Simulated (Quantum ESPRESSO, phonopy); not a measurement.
## AlN: optical frequency at Gamma without the LO-TO term, mode 7 against V/V0, fitted and tested on a withheld row

The database entry behind the starting cell differs from later determinations by our own check (inner coordinate u about 0.002 short), so it need not match the best structure at ambient conditions.

System: AlN, 2 Al and 2 N in the cell, space group P6_3mc. Cell as run: a = 3.111, b = 3.111, c = 4.986 Å, angles 90.0, 90.0, 120.0°, 4 atoms. From the study “AlN (P6_3mc): phonons against volume”.

Method: DFT PBE+D3(BJ), scalar-relativistic, plane waves, GBRV ultrasoft pseudopotentials (Quantum ESPRESSO 7.5). Settings shared by all rows: cutoff 45 Ry. The q-mesh is coarse, and the expansion can converge slowly with it.

Results; the value marked ? is withheld:

```
 V/V0  optical frequency at Gamma without the LO-TO term, mode 7 (cm⁻¹)
 0.97                                                            639.55
0.985                                                            626.47
    1                                                            613.52
1.015                                                            600.80
 1.03                                                            588.33
 1.05                                                                 ?
```

Fit the rows given and predict the optical frequency at Gamma without the LO-TO term, mode 7 at V/V0 = 1.05.

**Law.** A mode with a constant Grüneisen parameter γ obeys ln ω = const − γ ln V, a straight line in u = ln(V/1.015). In symbols, ln ω = c0 + c1 u, with optical frequency at Gamma without the LO-TO term, mode 7 in cm⁻¹.

**Fit.** Least squares on 5 rows: the means are -0.0151138 for u and 6.41914 for ln ω; the sums about the means are Sxx = 0.00225132 and Sxy = -0.00313273. So c1 = Sxy/Sxx = -1.3915 and c0 = 6.41914 − c1 × (-0.0151138) = 6.39811.

```
 V/V0          u    ln ω  computed      fit  computed − fit
 0.97  -0.045348  6.4608    639.55  639.836          -0.286
0.985  -0.030002  6.4401    626.47  626.318           0.152
    1  -0.014889  6.4192    613.52  613.284           0.236
1.015          0  6.3983    600.80  600.709           0.091
 1.03    0.01467  6.3773    588.33  588.570          -0.240
```

The slope gives γ = −c1 = 1.39: the frequency falls as the cell expands.

**Prediction.** At V/V0 = 1.05, u = 0.033902, the fit gives ln ω = 6.3509, so the law predicts 573.028 cm⁻¹. The computed value is 572.19 cm⁻¹, 0.838 below the prediction (0.1 % of it). The row lies beyond the fitted rows, so this is an extrapolation.

So the prediction fails: the law follows the fitted rows but not this one.

Measured cost of this study's runs, whether or not they are used above (PBE+D3(BJ), AlN, cutoff 45 Ry), on shared hosts:

| program | run | atoms | k-mesh | supercell | hardware | runs | wall time |
| --- | --- | --- | --- | --- | --- | --- | --- |
| Quantum ESPRESSO's pw.x | SCF | 4 | 6×6×4 | – | 4 MPI ranks of Intel Xeon 6975P-C (Granite Rapids) | 1 | 2.4 s |
| Quantum ESPRESSO's pw.x | cell relaxation | 4 | 9×9×6 | – | 4 MPI ranks of Intel Xeon 6975P-C (Granite Rapids) | 1 | 12 s |
| Quantum ESPRESSO's pw.x | SCF | 4 | 10×10×6 | – | 4 MPI ranks of Intel Xeon 6975P-C (Granite Rapids) | 6 | 3.8 to 4.9 s each |
| Quantum ESPRESSO's d3hess.x | Hessian of the dispersion term | 4 | 10×10×6 | – | 1 thread of Intel Xeon 6975P-C (Granite Rapids) | 6 | 3.4 to 4.1 s each |
| Quantum ESPRESSO's ph.x | phonons by linear response | 4 | 10×10×6 | – | 4 MPI ranks of Intel Xeon 6975P-C (Granite Rapids) | 6 | 46 to 54 s each |
| Quantum ESPRESSO's pw.x | SCF | 32 in the unit cell | 3×3×2 | 2×2×2 | 1 thread of Intel Xeon 6975P-C (Granite Rapids) | 7 | 3.1 to 3.7 min each |
| Quantum ESPRESSO's pw.x | cell relaxation | 4 | 10×10×6 | – | 4 MPI ranks of Intel Xeon 6975P-C (Granite Rapids) | 5 | 10 to 12 s each |

Each time is that of one step. Some steps read the files of earlier runs, which need not all be listed here.

[Logs are printed without paths, hosts, clocks, repeated set-up lines and the standing remarks that a program may print on its own settings, such as how far it seeks lower states.]

[Hosts, paths, dates, database ids (printed as entryN), source tags and the programs' standing remarks are cut or masked in the printed files.]

[A step with changed settings may run another functional than the one named; its input shows which.]
